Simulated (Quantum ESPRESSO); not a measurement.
# Grüneisen parameters and expansion of NaF (Fm-3m)

Aim: how the vibrations of NaF shift with volume, and the expansion that follows.

Measurements to reproduce:
- volume expansion coefficient 95.1 1e-6/K and heat capacity C_P per formula unit 46.9 J/mol/K near room temperature (given in “High-Throughput Prediction of Finite-Temperature Properties using the Quasi-Harmonic Approximation”, 2016, arXiv:1603.06924)
- volume expansion coefficient 102.6 1e-6/K near room temperature (given in “Descriptors for thermal expansion in solids”, 2017, arXiv:1701.03966)

Method: DFT PBEsol, scalar-relativistic, plane waves, GBRV ultrasoft pseudopotentials, in Quantum ESPRESSO 7.5.

## (1) Set-up

Symmetry: Fm-3m, No. 225, cubic system. The conventional cell has a = 4.640 Å, b = 4.640 Å, c = 4.640 Å, α = 90.00°, β = 90.00°, γ = 90.00°. Na has 6 F at 2.32 Å nearest. Nearest to F lie 6 Na at 2.32 Å. Farther neighbours and most contacts between anions are not listed.

## (2) Probe on a coarse mesh

Before spending time, one coarse run tells the gap and the pressure of the starting cell.

Input file probe.in:

```
&CONTROL
  calculation = 'scf'
  prefix      = 'x'
  outdir      = './tmp'
  pseudo_dir  = './pseudo'
  tprnfor     = .true.
  tstress     = .true.
  verbosity   = 'high'
/
&SYSTEM
  ibrav       = 0
  nat         = 2
  ntyp        = 2
  ecutwfc     = 45.0
  ecutrho     = 270.0
  occupations = 'smearing'
  smearing    = 'gaussian'
  degauss     = 0.01
/
&ELECTRONS
  conv_thr         = 1.0d-07
  mixing_beta      = 0.7
  electron_maxstep = 100
/
ATOMIC_SPECIES
 Na     22.9898  Na.upf
 F      18.9984  F.upf
CELL_PARAMETERS angstrom
     0.000000000    2.320000000    2.320000000
     2.320000000    0.000000000    2.320000000
     2.320000000    2.320000000    0.000000000
ATOMIC_POSITIONS crystal
 Na     0.000000000   0.000000000   0.000000000
 F      0.500000000   0.500000000   0.500000000
K_POINTS automatic
 6 6 6 0 0 0
```

Launch:

```
$ OMP_NUM_THREADS=1 mpirun -n 8 pw.x -nk 8 -in probe.in > probe.out
```

The program printed:

```text
Program PWSCF v.7.5

     This program is part of the open-source Quantum ESPRESSO suite
     for quantum simulation of materials; please cite
         "P. Giannozzi et al., J. Phys.:Condens. Matter 21 395502 (2009);
         "P. Giannozzi et al., J. Phys.:Condens. Matter 29 465901 (2017);
         "P. Giannozzi et al., J. Chem. Phys. 152 154105 (2020);
     in publications or presentations arising from this work. More details at

     Message from routine setup:
     using ibrav=0 with symmetry is DISCOURAGED, use correct ibrav instead

     G-vector sticks info
     --------------------
     sticks:   dense  smooth     PW     G-vecs:    dense   smooth      PW
     Sum         721     475    151                12627     6855    1243

     Using Slab Decomposition

     bravais-lattice index     =            0
     lattice parameter (alat)  =       6.2001  a.u.
     unit-cell volume          =     168.5352 (a.u.)^3
     number of atoms/cell      =            2
     number of atomic types    =            2
     number of electrons       =        16.00
     number of Kohn-Sham states=           12
     kinetic-energy cutoff     =      45.0000  Ry
     charge density cutoff     =     270.0000  Ry
     scf convergence threshold =      1.0E-07
     mixing beta               =       0.7000
     number of iterations used =            8  plain     mixing
     Exchange-correlation= SLA  PW   PSX  PSC
                           (   1   4  10   8   0   0   0)

     celldm(1)=   6.200145  celldm(2)=   0.000000  celldm(3)=   0.000000
     celldm(4)=   0.000000  celldm(5)=   0.000000  celldm(6)=   0.000000

     crystal axes: (cart. coord. in units of alat)
               a(1) = (   0.000000   0.707107   0.707107 )
               a(2) = (   0.707107   0.000000   0.707107 )
               a(3) = (   0.707107   0.707107   0.000000 )

     reciprocal axes: (cart. coord. in units 2 pi/alat)
               b(1) = ( -0.707107  0.707107  0.707107 )
               b(2) = (  0.707107 -0.707107  0.707107 )
               b(3) = (  0.707107  0.707107 -0.707107 )

     PseudoPot. # 1 for Na read from file:
     ./pseudo/Na.upf
     Pseudo is Ultrasoft, Zval =  9.0
     Using radial grid of  819 points,  5 beta functions with:
                l(1) =   0
                l(2) =   0
                l(3) =   1
                l(4) =   1
                l(5) =   2
     Q(r) pseudized with  8 coefficients,  rinner =    1.250   1.250   1.250
                                                       1.250   1.250

     PseudoPot. # 2 for F  read from file:
     ./pseudo/F.upf
     Pseudo is Ultrasoft, Zval =  7.0
     Using radial grid of  799 points,  4 beta functions with:
                l(1) =   0
                l(2) =   0
                l(3) =   1
                l(4) =   1
     Q(r) pseudized with  8 coefficients,  rinner =    0.950   0.950   0.950

     atomic species   valence    mass     pseudopotential
     Na                9.00    22.98980     Na( 1.00)
     F                 7.00    18.99840     F ( 1.00)

     48 Sym. Ops., with inversion, found

                                    s                        frac. trans.

      isym =  1     identity

 cryst.   s( 1) = (     1          0          0      )
                  (     0          1          0      )
                  (     0          0          1      )

 cart.    s( 1) = (  1.0000000 -0.0000000  0.0000000 )
                  ( -0.0000000  1.0000000  0.0000000 )
                  ( -0.0000000  0.0000000  1.0000000 )

      isym =  2     180 deg rotation - cart. axis [0,0,1]

 cryst.   s( 2) = (     0          1         -1      )
                  (     1          0         -1      )
                  (     0          0         -1      )

 cart.    s( 2) = ( -1.0000000  0.0000000  0.0000000 )
                  (  0.0000000 -1.0000000  0.0000000 )
                  (  0.0000000 -0.0000000  1.0000000 )

      isym =  3     180 deg rotation - cart. axis [0,1,0]

 cryst.   s( 3) = (     0         -1          1      )
                  (     0         -1          0      )
                  (     1         -1          0      )

 cart.    s( 3) = ( -1.0000000 -0.0000000 -0.0000000 )
                  (  0.0000000  1.0000000 -0.0000000 )
                  (  0.0000000  0.0000000 -1.0000000 )

      isym =  4     180 deg rotation - cart. axis [1,0,0]

 cryst.   s( 4) = (    -1          0          0      )
                  (    -1          0          1      )
                  (    -1          1          0      )

 cart.    s( 4) = (  1.0000000  0.0000000 -0.0000000 )
                  ( -0.0000000 -1.0000000 -0.0000000 )
                  ( -0.0000000 -0.0000000 -1.0000000 )

      isym =  5     180 deg rotation - cart. axis [1,1,0]

 cryst.   s( 5) = (    -1          0          1      )
[...]
cart.    s( 5) = ( -0.0000000  1.0000000 -0.0000000 )
[...]
isym =  6     180 deg rotation - cart. axis [1,-1,0]

 cryst.   s( 6) = (     0         -1          0      )
[...]
cart.    s( 6) = (  0.0000000 -1.0000000 -0.0000000 )
[...]
isym =  7      90 deg rotation - cart. axis [0,0,-1]

 cryst.   s( 7) = (     0          1          0      )
[...]
cart.    s( 7) = (  0.0000000  1.0000000  0.0000000 )
[...]
isym =  8      90 deg rotation - cart. axis [0,0,1]

 cryst.   s( 8) = (     1          0         -1      )
[...]
cart.    s( 8) = ( -0.0000000 -1.0000000  0.0000000 )
[...]
isym =  9     180 deg rotation - cart. axis [1,0,1]

 cryst.   s( 9) = (    -1          1          0      )
[...]
cart.    s( 9) = (  0.0000000  0.0000000  1.0000000 )
[...]
isym = 10     180 deg rotation - cart. axis [-1,0,1]

 cryst.   s(10) = (     0          0         -1      )
[...]
cart.    s(10) = ( -0.0000000  0.0000000 -1.0000000 )
[...]
isym = 11      90 deg rotation - cart. axis [0,1,0]

 cryst.   s(11) = (     0          0          1      )
[...]
cart.    s(11) = ( -0.0000000 -0.0000000  1.0000000 )
[...]
isym = 12      90 deg rotation - cart. axis [0,-1,0]

 cryst.   s(12) = (     1         -1          0      )
[...]
cart.    s(12) = (  0.0000000 -0.0000000 -1.0000000 )
[...]
isym = 13     180 deg rotation - cart. axis [0,1,1]

 cryst.   s(13) = (     1          0          0      )
[...]
11.2579  12.9747  20.6461  20.6461

     occupation numbers
     1.0000   1.0000   1.0000   1.0000   1.0000   1.0000   1.0000   1.0000
     0.0000   0.0000   0.0000   0.0000

          k = 0.2357 0.0000-0.0000 (   869 PWs)   bands (ev):

   -46.1152 -18.6599 -18.1738 -18.1738 -17.8215   0.1231   0.5636   0.5636
     8.0266  16.7676  19.7012  19.7012

     occupation numbers
     1.0000   1.0000   1.0000   1.0000   1.0000   1.0000   1.0000   1.0000
     0.0000   0.0000   0.0000   0.0000

          k = 0.3536 0.1179-0.1179 (   857 PWs)   bands (ev):

   -46.1097 -18.8004 -18.1835 -18.1824 -17.6354  -0.3950   0.4045   0.4469
     9.6369  14.9947  19.4221  20.0546

     occupation numbers
     1.0000   1.0000   1.0000   1.0000   1.0000   1.0000   1.0000   1.0000
     0.0000   0.0000   0.0000   0.0000

          k =-0.2357-0.4714 0.4714 (   850 PWs)   bands (ev):

   -46.1052 -18.9051 -18.1979 -18.1831 -17.4880  -0.7393   0.2191   0.3752
    11.5903  13.3579  18.4928  20.4240

     occupation numbers
     1.0000   1.0000   1.0000   1.0000   1.0000   1.0000   1.0000   1.0000
     0.0000   0.0000   0.0000   0.0000

          k =-0.1179-0.3536 0.3536 (   858 PWs)   bands (ev):

   -46.1063 -18.9063 -18.2058 -18.1730 -17.4890  -0.6602   0.2075   0.4178
    10.9574  13.9413  18.3333  20.9226

     occupation numbers
     1.0000   1.0000   1.0000   1.0000   1.0000   1.0000   1.0000   1.0000
     0.0000   0.0000   0.0000   0.0000

          k = 0.0000-0.2357 0.2357 (   857 PWs)   bands (ev):

[...]
occupation numbers
[...]
k = 0.4714 0.0000-0.0000 (   866 PWs)   bands (ev):

[...]
occupation numbers
[...]
k =-0.1179-0.5893 0.5893 (   853 PWs)   bands (ev):

[...]
occupation numbers
[...]
k =-0.0000-0.4714 0.4714 (   866 PWs)   bands (ev):

[...]
occupation numbers
[...]
k =-0.7071 0.0000 0.0000 (   846 PWs)   bands (ev):

   -46.1021 -18.3023 -18.2141 -18.2141 -18.1268  -0.6259   0.2636   0.2636
    13.6267  13.7512  14.1679  20.2807

     occupation numbers
     1.0000   1.0000   1.0000   1.0000   1.0000   1.0000   1.0000   1.0000
     0.0000   0.0000   0.0000   0.0000

          k =-0.2357-0.4714 0.7071 (   857 PWs)   bands (ev):

   -46.1053 -18.7746 -18.2202 -18.1940 -17.6134  -0.5165   0.1401   0.3330
    11.2858  14.2193  17.5406  19.2806

     occupation numbers
     1.0000   1.0000   1.0000   1.0000   1.0000   1.0000   1.0000   1.0000
     0.0000   0.0000   0.0000   0.0000

          k =-0.1179-0.3536 0.5893 (   852 PWs)   bands (ev):

   -46.1031 -18.7538 -18.2368 -18.2127 -17.5995  -0.4773  -0.0688   0.2546
    12.8776  13.3961  16.7150  18.5144

     occupation numbers
     1.0000   1.0000   1.0000   1.0000   1.0000   1.0000   1.0000   1.0000
     0.0000   0.0000   0.0000   0.0000

          k =-0.7071 0.2357 0.0000 (   858 PWs)   bands (ev):

   -46.1021 -18.5614 -18.2800 -18.2359 -17.7531  -0.4281   0.0141   0.1364
    13.6553  13.7173  15.1535  18.2419

     occupation numbers
     1.0000   1.0000   1.0000   1.0000   1.0000   1.0000   1.0000   1.0000
     0.0000   0.0000   0.0000   0.0000

     the Fermi energy is     5.6592 ev

!    total energy              =    -143.91550380 Ry
     estimated scf accuracy    <          7.4E-10 Ry
     smearing contrib. (-TS)   =      -0.00000000 Ry
     internal energy E=F+TS    =    -143.91550380 Ry

     The total energy is F=E-TS. E is the sum of the following terms:
     one-electron contribution =     -86.85263390 Ry
     hartree contribution      =      50.02832150 Ry
     xc contribution           =     -23.45628276 Ry
     ewald contribution        =     -83.63490864 Ry

     convergence has been achieved in   7 iterations

     Forces acting on atoms (cartesian axes, Ry/au):

     atom    1 type  1   force =     0.00000000    0.00000000    0.00000000
     atom    2 type  2   force =     0.00000000    0.00000000    0.00000000
     The non-local contrib.  to forces
     atom    1 type  1   force =     0.00000000    0.00000000   -0.00000000
     atom    2 type  2   force =    -0.00000000    0.00000000    0.00000000
     The ionic contribution  to forces
     atom    1 type  1   force =    -0.00000000   -0.00000000   -0.00000000
     atom    2 type  2   force =    -0.00000000    0.00000000   -0.00000000
     The local contribution  to forces
     atom    1 type  1   force =    -0.00000000    0.00000000    0.00000000
     atom    2 type  2   force =     0.00000000    0.00000000    0.00000000
     The core correction contribution to forces
     atom    1 type  1   force =     0.00000000    0.00000000    0.00000000
     atom    2 type  2   force =     0.00000000    0.00000000    0.00000000
     The Hubbard contrib.    to forces
     atom    1 type  1   force =     0.00000000    0.00000000    0.00000000
     atom    2 type  2   force =     0.00000000    0.00000000    0.00000000
     The SCF correction term to forces
     atom    1 type  1   force =     0.00000000   -0.00000000   -0.00000000
     atom    2 type  2   force =    -0.00000000   -0.00000000   -0.00000000

     Total force =     0.000000     Total SCF correction =     0.000000

     Computing stress (Cartesian axis) and pressure

          total   stress  (Ry/bohr**3)                   (kbar)     P=        1.75
   0.00001189  -0.00000000  -0.00000000            1.75       -0.00       -0.00
  -0.00000000   0.00001189  -0.00000000           -0.00        1.75       -0.00
  -0.00000000  -0.00000000   0.00001189           -0.00       -0.00        1.75

     kinetic stress (kbar)  20393.61      0.00      0.00
                                0.00  20393.61      0.00
                                0.00      0.00  20393.61

     local   stress (kbar)  30207.03      0.00      0.00
                                0.00  30207.03      0.00
                                0.00      0.00  30207.03

     nonloc. stress (kbar) -34325.39      0.00      0.00
                                0.00 -34325.39      0.00
                                0.00      0.00 -34325.39

     hartree stress (kbar)  14555.66      0.00      0.00
                                0.00  14555.66      0.00
                                0.00      0.00  14555.66

     exc-cor stress (kbar)  -6495.72      0.00     -0.00
                                0.00  -6495.72     -0.00
                               -0.00     -0.00  -6495.72

     corecor stress (kbar)      0.00      0.00      0.00
                                0.00      0.00      0.00
                                0.00      0.00      0.00

     ewald   stress (kbar) -24333.44      0.00      0.00
                                0.00 -24333.44      0.00
                                0.00      0.00 -24333.44

     hubbard stress (kbar)      0.00      0.00      0.00
                                0.00      0.00      0.00
                                0.00      0.00      0.00

     DFT-D   stress (kbar)      0.00      0.00      0.00
[...]
XDM     stress (kbar)      0.00      0.00      0.00
[...]
dft-nl  stress (kbar)      0.00      0.00      0.00
                                0.00      0.00      0.00
                                0.00      0.00      0.00

     TS-vdW  stress (kbar)      0.00      0.00      0.00
                                0.00      0.00      0.00
                                0.00      0.00      0.00

     MDB     stress (kbar)      0.00      0.00      0.00
                                0.00      0.00      0.00
                                0.00      0.00      0.00

     3D-RISM stress (kbar)      0.00      0.00      0.00
                                0.00      0.00      0.00
                                0.00      0.00      0.00

     Writing all to output data dir ./tmp/x.save/ :
     XML data file, charge density, pseudopotentials, collected wavefunctions

   JOB DONE.
```

Elapsed: 1.3 s, on 8 MPI ranks of Arm Neoverse V2, shared host; 9.3 s of CPU time.

A gap read on the k-mesh alone can miss the band edges.

Numbers from this step:

| Property | Result |
| --- | --- |
| volume per atom | 12.49 Å³ |
| pressure | 0.1750 GPa |
| gap on the k-mesh | 6.135 eV |

The start is under 0.17 GPa at this level and looks like an insulator or semiconductor on this mesh.

(Part 1 of 8 ends here.)

[Logs are printed without paths, hosts, clocks, repeated set-up lines and the standing remarks that a program may print on its own settings, such as how far it seeks lower states.]

[Hosts, paths, dates, database ids (printed as entryN), source tags and the programs' standing remarks are cut or masked in the printed files.]

[A step with changed settings may run another functional than the one named; its input shows which.]

[Of the runs on displaced cells, only some may be shown.]
